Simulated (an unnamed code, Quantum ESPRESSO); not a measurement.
# H (I4/mmm): third-order response, part 2 of 3

Which lines does H (I4/mmm) show in Raman and infrared spectra?

Quantum ESPRESSO 8.0 development, patched; DFT LDA, scalar-relativistic, plane waves, PseudoDojo norm-conserving pseudopotentials.

So far. Step 2 (A first look): A gap of 8.3 eV opens on this mesh, so the crystal is taken as an insulator; the start stands at 0.83 GPa. Step 4 (Self-consistent run for the response): The cell stands at -0.03 GPa, close enough for phonons. The relaxed cell has a = 2.812, c = 3.857 Å (conventional setting).

## 5. Zone-centre response

At q = 0 one unit cell holds all displacements; symmetry groups them into irreducible representations that are solved one by one. The response to a field gives ε∞ and the Born charges, which polar modes need. Third-order response adds the Raman tensors.

ph.in reads:

```
phonons
&INPUTPH
  prefix = 'x'
  outdir = './tmp'
  fildyn = 'g.dyn'
  tr2_ph = 1.0d-18
  epsil  = .true.
  lraman = .true.
  elop   = .true.
/
0.000000000000 0.000000000000 0.000000000000
```

Run with:

```sh
$ OMP_NUM_THREADS=1 mpirun -n 4 ph.x -nk 4 -in ph.in > ph.out
```

The program printed:

```text
[banners, grids, parts of the stress and lines that vanish by symmetry left out]
[banner, memory and clock lines left out]
Program PHONON v.8.0dev

     Dynamical matrices for q-points given in input
     (   1q-points):
       N         xq(1)         xq(2)         xq(3)
       1   0.000000000   0.000000000   0.000000000

     ./tmp/x.save/

     IMPORTANT: XC functional enforced from input :
     Exchange-correlation= PW
                           (   1   4   0   0   0   0   0)
     Any further DFT definition will be discarded
     Please, verify this is what you really want

     G-vector sticks info

     Reading collected, re-writing distributed wavefunctions in ./tmp/

     Number and degeneracy of irreps per q-point
       N         xq(1)         xq(2)         xq(3)   N irreps
       1   0.000000000   0.000000000   0.000000000       4
        1   2   1   2

     Calculation of q =    0.0000000   0.0000000   0.0000000

     phonons

     bravais-lattice index     =            0
     lattice parameter (alat)  =       5.2345  a.u.
     unit-cell volume          =     102.8998 (a.u.)^3
     number of atoms/cell      =            2
     number of atomic types    =            1
     kinetic-energy cut-off    =      74.0000  Ry
     charge density cut-off    =     296.0000  Ry
     convergence threshold     =      1.0E-18
     beta                      =       0.7000
     number of iterations used =            4
     Exchange-correlation= PW
                           (   1   4   0   0   0   0   0)

     celldm(1)=    5.23451  celldm(2)=    0.00000  celldm(3)=    0.00000
     celldm(4)=    0.00000  celldm(5)=    0.00000  celldm(6)=    0.00000

     crystal axes: (cart. coord. in units of alat)
               a(1) = ( -0.5075  0.5075  0.6963 )
               a(2) = (  0.5075 -0.5075  0.6963 )
               a(3) = (  0.5075  0.5075 -0.6963 )

     reciprocal axes: (cart. coord. in units 2 pi/alat)
               b(1) = ( -0.0000  0.9851  0.7181 )
               b(2) = (  0.9851 -0.0000  0.7181 )
               b(3) = (  0.9851  0.9851  0.0000 )

     Atoms inside the unit cell:

     Cartesian axes

     site n.  atom      mass           positions (alat units)
        1  H       1.0080   tau(    1) = (    0.00000    0.00000    1.25355  )
        2  H       1.0080   tau(    2) = (   -0.00000   -0.00000    0.13900  )

     Computing dynamical matrix for
                    q = (   0.0000000   0.0000000   0.0000000 )

     17 Sym.Ops. (with q -> -q+G )

     G cutoff =  205.4392  (   8871 G-vectors)     FFT grid: ( 30, 30, 30)
     number of k points=   163

     PseudoPot. # 1 for H  read from file:
     ./pseudo/H.upf
     Pseudo is Norm-conserving, Zval =  1.0

     Mode symmetry, D_4h(4/mmm) point group:

     Electric field:
     Dielectric constant
     Born effective charges as d Force / d E
     Raman tensor
     Electro-optic tensor

     Atomic displacements:
     There are    4 irreducible representations

     Representation     1      1 modes -  To be done

     Representation     2      2 modes -  To be done

     Representation     3      1 modes -  To be done

     Representation     4      2 modes -  To be done

     Alpha used in Ewald sum =   2.8000

     Electric Fields Calculation

     The passes end when |ddv_scf|^2 is under  2.1E-19 (on this mesh; tr2_ph alone asks  1.0E-18)

      iter #   1   av.it.:   4.9
      thresh= 1.000E-02 alpha_mix =  0.700 |ddv_scf|^2 =  3.296E-08

      [... iterations left out ...]
      iter #   7   av.it.:   7.1
      thresh= 9.390E-11 alpha_mix =  0.700 |ddv_scf|^2 =  1.185E-22

     End of electric fields calculation

          Dielectric constant in cartesian axis

          (       1.877750884      -0.000000000      -0.000000000 )
          (      -0.000000000       1.877750884      -0.000000000 )
          (       0.000000000       0.000000000       2.288678026 )

          Effective charges (d Force / dE) in cartesian axis without acoustic sum rule applied (asr)

           atom    1  H     Mean Z*:        0.00002
      Ex  (        0.00002       -0.00000       -0.00000 )
      Ey  (       -0.00000        0.00002       -0.00000 )
      Ez  (       -0.00000       -0.00000        0.00001 )
           atom    2  H     Mean Z*:        0.00002
      Ex  (        0.00002       -0.00000       -0.00000 )
      Ey  (       -0.00000        0.00002       -0.00000 )
      Ez  (       -0.00000       -0.00000        0.00001 )

          Effective charges Sum: Mean:        0.00003
              0.00003       -0.00000       -0.00000
             -0.00000        0.00003       -0.00000
             -0.00000       -0.00000        0.00003

          Effective charges (d Force / dE) in cartesian axis with asr applied:
           atom    1  H     Mean Z*:       -0.00000
      E*x (        0.00000        0.00000        0.00000 )
      E*y (       -0.00000       -0.00000       -0.00000 )
      E*z (        0.00000        0.00000        0.00000 )
           atom    2  H     Mean Z*:        0.00000
      E*x (        0.00000       -0.00000       -0.00000 )
      E*y (        0.00000        0.00000        0.00000 )
      E*z (       -0.00000       -0.00000        0.00000 )

     Calling punch_plot_e
     Writing on file  drho

     Computing Pc [DH,Drho] |psi>

     Derivative coefficient:  0.001000    Threshold: 1.00E-12
     Message from routine dhdrhopsi:
     some bands at k + dk did not converge to eth_ns: the Raman tensors may be inaccurate, compare with a run at another eth_ns or dek
     Non-scf  u_k: avg # of iterations =  8.8
     Non-scf Du_k: avg # of iterations = 13.8

          Dielectric constant from finite-differences

          (       1.877734629      -0.000000000       0.000000000 )
          (      -0.000000000       1.877734629       0.000000000 )
          (      -0.000000000      -0.000000000       2.288686032 )

              Electro-optic tensor is defined as
            the derivative of the dielectric tensor
              with respect to one electric field
                 units are Rydberg a.u.

            to obtain the static chi^2 multiply by 1/2

            to convert to pm/Volt multiply per 2.7502

          Electro-optic tensor in cartesian axis:

          (      -0.000000000      -0.000000000      -0.000000000 )
          (      -0.000000000      -0.000000000      -0.000000000 )
          (       0.000000000       0.000000000      -0.000000000 )

          (      -0.000000000      -0.000000000      -0.000000000 )
          (       0.000000000      -0.000000000       0.000000000 )
          (       0.000000000       0.000000000      -0.000000000 )

          (      -0.000000000      -0.000000000      -0.000000000 )
          (       0.000000000      -0.000000000       0.000000000 )
          (      -0.000000000      -0.000000000      -0.000000000 )

          Electro-optic tensor: contribution #   1

          (      -0.000000000      -0.000000000      -0.000000000 )
          (      -0.000000000      -0.000000000      -0.000000000 )
          (      -0.000000000      -0.000000000       0.000000000 )

          (      -0.000000000      -0.000000000      -0.000000000 )
          (      -0.000000000       0.000000000       0.000000000 )
          (      -0.000000000      -0.000000000       0.000000000 )

          (       0.000000000      -0.000000000       0.000000000 )
          (      -0.000000000      -0.000000000      -0.000000000 )
          (       0.000000000      -0.000000000       0.000000000 )

          Electro-optic tensor: contribution #   2

          (      -0.000000000      -0.000000000      -0.000000000 )
          (      -0.000000000      -0.000000000      -0.000000000 )
          (       0.000000000      -0.000000000      -0.000000000 )

          (      -0.000000000      -0.000000000       0.000000000 )
          (       0.000000000       0.000000000       0.000000000 )
          (      -0.000000000       0.000000000      -0.000000000 )

          (      -0.000000000      -0.000000000      -0.000000000 )
          (      -0.000000000      -0.000000000      -0.000000000 )
          (      -0.000000000      -0.000000000       0.000000000 )

     Computing Second order response

      iter #   1   av.it.:   5.4
      thresh= 1.000E-02 alpha_mix =  0.700 |ddv_scf|^2 =  1.650E-07

      [... iterations left out ...]
      iter #   7   av.it.:   7.6
      thresh= 2.759E-11 alpha_mix =  0.700 |ddv_scf|^2 =  2.573E-22

          Raman tensor (au^-1) in cartesian axis

           atom      1
          (      -0.000000000       0.000000000      -0.413669196 )
          (       0.000000000       0.000000000      -0.000000000 )
          (      -0.413669196       0.000000000      -0.000000000 )

          (       0.000000000       0.000000000       0.000000000 )
          (      -0.000000000      -0.000000000      -0.413669196 )
          (       0.000000000      -0.413669196      -0.000000000 )

          (      -0.881447735      -0.000000000      -0.000000000 )
          (      -0.000000000      -0.881447735      -0.000000000 )
          (      -0.000000000      -0.000000000      -1.857873503 )

           atom      2
          (       0.000000000      -0.000000000       0.413669196 )
          (      -0.000000000      -0.000000000      -0.000000000 )
          (       0.413669196      -0.000000000       0.000000000 )

          (      -0.000000000      -0.000000000       0.000000000 )
          (      -0.000000000       0.000000000       0.413669196 )
          (       0.000000000       0.413669196       0.000000000 )

          (       0.881447735       0.000000000       0.000000000 )
          (       0.000000000       0.881447735       0.000000000 )
          (       0.000000000       0.000000000       1.857873503 )

     Raman tensor (A^2)

     atom #    1    pol.  1
     -0.173637795270E-15      0.844665957433E-15     -0.948550167389E+00
      0.135381783378E-14      0.186296971014E-14     -0.176750579645E-15
     -0.948550167389E+00      0.332401296706E-15     -0.528255798075E-15
     atom #    1    pol.  2
      0.135381783378E-14      0.335514081082E-15      0.586977234882E-15
     -0.173637795270E-15     -0.170109342432E-14     -0.948550167389E+00
[...]
atom #    1    pol.  3
[...]
atom #    2    pol.  1
[...]
atom #    2    pol.  2
[...]
atom #    2    pol.  3
[...]
0.565264753042E-15      0.565264753042E-15      0.426013404039E+01

     Representation #   1 mode #   1

     Self-consistent Calculation

      iter #   1   av.it.:   4.9
      thresh= 1.000E-02 alpha_mix =  0.700 |ddv_scf|^2 =  3.441E-07

      [... iterations left out ...]
      iter #   6   av.it.:   7.0
      thresh= 2.314E-09 alpha_mix =  0.700 |ddv_scf|^2 =  1.196E-19

     End of self-consistent calculation

     Convergence has been achieved

     Representation #   2 modes #   2   3

     Self-consistent Calculation

     The passes end when |ddv_scf|^2 is under  4.6E-19 (on this mesh; tr2_ph alone asks  1.0E-18)

      iter #   1   av.it.:   3.3
      thresh= 1.000E-02 alpha_mix =  0.700 |ddv_scf|^2 =  5.566E-10

      [... iterations left out ...]
      iter #   6   av.it.:   6.4
      thresh= 8.833E-11 alpha_mix =  0.700 |ddv_scf|^2 =  6.727E-21

     End of self-consistent calculation

     Convergence has been achieved

     Representation #   3 mode #   4

     Self-consistent Calculation

      iter #   1   av.it.:   4.0
      thresh= 1.000E-02 alpha_mix =  0.700 |ddv_scf|^2 =  1.250E-07

      [... iterations left out ...]
      iter #   6   av.it.:   6.6
      thresh= 3.874E-10 alpha_mix =  0.700 |ddv_scf|^2 =  1.177E-20

     End of self-consistent calculation

     Convergence has been achieved

     Representation #   4 modes #   5   6

     Self-consistent Calculation

     The passes end when |ddv_scf|^2 is under  4.6E-19 (on this mesh; tr2_ph alone asks  1.0E-18)

      iter #   1   av.it.:   4.0
      thresh= 1.000E-02 alpha_mix =  0.700 |ddv_scf|^2 =  1.979E-08

      [... iterations left out ...]
      iter #   6   av.it.:   6.6
      thresh= 5.255E-10 alpha_mix =  0.700 |ddv_scf|^2 =  2.193E-21

     End of self-consistent calculation

     Convergence has been achieved

     Number of q in the star =    1
     List of q in the star:
          1   0.000000000   0.000000000   0.000000000

          Dielectric constant in cartesian axis

          (       1.877750884      -0.000000000      -0.000000000 )
          (      -0.000000000       1.877750884      -0.000000000 )
          (       0.000000000       0.000000000       2.288678026 )

          Effective charges (d Force / dE) in cartesian axis without acoustic sum rule applied (asr)

           atom    1  H     Mean Z*:        0.00002
      Ex  (        0.00002       -0.00000       -0.00000 )
      Ey  (       -0.00000        0.00002       -0.00000 )
      Ez  (       -0.00000       -0.00000        0.00001 )
           atom    2  H     Mean Z*:        0.00002
      Ex  (        0.00002       -0.00000       -0.00000 )
      Ey  (       -0.00000        0.00002       -0.00000 )
      Ez  (       -0.00000       -0.00000        0.00001 )

          Effective charges Sum: Mean:        0.00003
              0.00003       -0.00000       -0.00000
             -0.00000        0.00003       -0.00000
             -0.00000       -0.00000        0.00003

          Effective charges (d Force / dE) in cartesian axis with asr applied:
           atom    1  H     Mean Z*:       -0.00000
      E*x (        0.00000        0.00000        0.00000 )
      E*y (       -0.00000       -0.00000       -0.00000 )
      E*z (        0.00000        0.00000        0.00000 )
           atom    2  H     Mean Z*:        0.00000
      E*x (        0.00000       -0.00000       -0.00000 )
      E*y (        0.00000        0.00000        0.00000 )
      E*z (       -0.00000       -0.00000        0.00000 )

     Diagonalizing the dynamical matrix

     q = (    0.000000000   0.000000000   0.000000000 )

 **************************************************************************
     freq (    1) =      -0.022700 [THz] =      -0.757201 [cm-1]
     freq (    2) =      -0.022700 [THz] =      -0.757201 [cm-1]
     freq (    3) =       0.019241 [THz] =       0.641802 [cm-1]
     freq (    4) =       6.449079 [THz] =     215.118131 [cm-1]
     freq (    5) =       6.449079 [THz] =     215.118131 [cm-1]
     freq (    6) =     122.070774 [THz] =    4071.842743 [cm-1]
 **************************************************************************

     Mode symmetry, D_4h(4/mmm) point group:

     freq (   1-   2) =         -0.8  [cm-1]   --> E_u  X_5' M_5'  I
     freq (   3-   3) =          0.6  [cm-1]   --> A_2u X_4' M_4'  I
     freq (   4-   5) =        215.1  [cm-1]   --> E_g  X_5  M_5   R
     freq (   6-   6) =       4071.8  [cm-1]   --> A_1g X_1  M_1   R
```

Read from the output:

| Quantity | Value |
| --- | --- |
| miss of the charge sum rule | 4.00e-5 e |
| largest acoustic frequency at the zone centre before the sum rule | -0.76 cm⁻¹ |
| highest optical zone-centre mode (no LO-TO term) | 4072 cm⁻¹ |
| lowest optical zone-centre mode | 215.1 cm⁻¹ |
| mean high-frequency dielectric constant | 2.015 |

The Born charge (rows field, columns displacement), before the sum rule vanishes on all sites.

High-frequency dielectric tensor:

```
1.88 0.00 0.00
0.00 1.88 0.00
0.00 0.00 2.29
```

The acoustic modes at Γ come out as far as 0.8 cm⁻¹ from zero, where they should vanish, a small numerical error; the Born charges miss their sum rule by 4.0e-5 e, which is good.

## 6. Zone-centre analysis

A rigid shift of the crystal must cost nothing, but grids and finite bases break this; the acoustic sum rule is imposed before the matrix is diagonalised again.

dynmat.in reads:

```
&INPUT
  fildyn = 'g.dyn'
  asr    = 'crystal'
  fileig = 'dynmat.eig'
  lperm  = .true.
/
```

Run with:

```sh
$ dynmat.x -in dynmat.in > dynmat.out
```

The program printed:

```text
[banner, memory and clock lines left out]
Program DYNMAT v.8.0dev

     Reading Dynamical Matrix from file g.dyn
     ...Force constants read
     ...epsilon and Z* read
     ...Raman cross sections read
     Acoustic Sum Rule: || Z*(ASR) - Z*(orig)|| =    3.956170E-05
     Acoustic Sum Rule: ||dyn(ASR) - dyn(orig)||=    6.403124E-08
     A direction for q was not specified:TO-LO splitting will be absent

     Polarizability (A^3 units)
     multiply by 0.747249 for Clausius-Mossotti correction (not under assume_isolated = 'mt')
         1.065073   -0.000000    0.000000
        -0.000000    1.065073    0.000000
        -0.000000   -0.000000    1.563697

     IR activities are in (D/A)^2/amu units
     Raman activities are in A^4/amu units
     multiply Raman by 0.311789 for Clausius-Mossotti correction (not under assume_isolated = 'mt')

# mode   [cm-1]    [THz]      IR          Raman   depol.fact
    1     -0.00   -0.0000    0.0000         0.0000    0.5760
    2      0.00    0.0000    0.0000         0.0000    0.3545
    3      0.00    0.0000    0.0000         0.0000    0.7500
    4    215.12    6.4491    0.0000        37.4895    0.7500
    5    215.12    6.4491    0.0000        37.4895    0.7500
    6   4071.84  122.0708    0.0000       753.4655    0.0412

Electronic dielectric permittivity tensor (relative, adimensional)
         1.877751   -0.000000    0.000000
        -0.000000    1.877751    0.000000
        -0.000000   -0.000000    2.288678

 ... with zone-center polar mode contributions
         1.877751   -0.000000    0.000000
        -0.000000    1.877751    0.000000
         0.000000    0.000000    2.288678
```

Unit eigenvectors of the mass-weighted matrix after the sum rule; no LO-TO term. Modes at Γ:

```csv
mode,frequency (cm⁻¹),symmetry
1,0.0,acoustic
2,0.0,acoustic
3,0.0,acoustic
4,215.1,Eg
5,215.1,Eg
6,4071.8,A1g
```

Displacements in mode 4 (215.1 cm⁻¹), the largest set to 1:
```
H1   0.65  1.00  0.00
H2  -0.65 -1.00  0.00
```

Displacements in mode 6 (4071.8 cm⁻¹), the largest set to 1:
```
H1   0.00  0.00  1.00
H2   0.00  0.00 -1.00
```

Degenerate modes summed. Raman lines, with heights relative to the strongest:

```csv
position (cm⁻¹),lines merged,label,"Raman activity, relative"
215,2,Eg,10
4072,1,A1g,100
```

The rule moves no optical mode by more than 0.1 cm⁻¹.

## 7. Sum rules set otherwise: a sum rule for molecules or wires on a crystal

This rule also removes rotations, which suits wires and not a crystal; it is tried to see the harm.

dynmat.in reads:

```
&INPUT
  fildyn = 'g.dyn'
  asr    = 'one-dim'
  fileig = 'dynmat.eig'
  lperm  = .true.
/
```

Run with:

```sh
$ dynmat.x -in dynmat.in > dynmat.out
```

The program printed:

```text
[banner, memory and clock lines left out]
Program DYNMAT v.8.0dev

     Reading Dynamical Matrix from file g.dyn
     ...Force constants read
     ...epsilon and Z* read
     ...Raman cross sections read
asr rotation axis in 1D system=    3
     Acoustic Sum Rule: || Z*(ASR) - Z*(orig)|| =    3.956170E-05
     Acoustic Sum Rule: ||dyn(ASR) - dyn(orig)||=    6.403124E-08
     Message from routine dynmat:
     WARNING: the charges keep any dipole. Ignore the strengths of the modes set to zero; with q typed a rigid rotation may get a frequency
     A direction for q was not specified:TO-LO splitting will be absent

     Polarizability (A^3 units)
     multiply by 0.747249 for Clausius-Mossotti correction (not under assume_isolated = 'mt')
         1.065073   -0.000000    0.000000
        -0.000000    1.065073    0.000000
        -0.000000   -0.000000    1.563697

     IR activities are in (D/A)^2/amu units
     Raman activities are in A^4/amu units
     multiply Raman by 0.311789 for Clausius-Mossotti correction (not under assume_isolated = 'mt')

# mode   [cm-1]    [THz]      IR          Raman   depol.fact
    1     -0.00   -0.0000    0.0000         0.0000    0.5760
    2      0.00    0.0000    0.0000         0.0000    0.3545
    3      0.00    0.0000    0.0000         0.0000    0.7500
    4    215.12    6.4491    0.0000        37.4895    0.7500
    5    215.12    6.4491    0.0000        37.4895    0.7500
    6   4071.84  122.0708    0.0000       753.4655    0.0412

Electronic dielectric permittivity tensor (relative, adimensional)
         1.877751   -0.000000    0.000000
        -0.000000    1.877751    0.000000
        -0.000000   -0.000000    2.288678

 ... with zone-center polar mode contributions
         1.877751   -0.000000    0.000000
        -0.000000    1.877751    0.000000
         0.000000    0.000000    2.288678
```

The run ended normally, but on settings that are not sound.

The fault: a sum rule for molecules or wires on a crystal; here no optical mode moves by more than 0.1 cm⁻¹.

Zone-centre frequencies as printed; negative means imaginary. Modes:

```csv
mode,frequency (cm⁻¹)
1,0
2,0
3,0
4,215.1
5,215.1
6,4072
```

(Part 2 of 3 ends here.)

[Host names and launcher messages were left out of these logs when they were recorded.]

[Logs are printed without paths, hosts, clocks, repeated set-up lines and the standing remarks that a program may print on its own settings, such as how far it seeks lower states.]

[Hosts, paths, dates, database ids (printed as entryN), source tags and the programs' standing remarks are cut or masked in the printed files.]
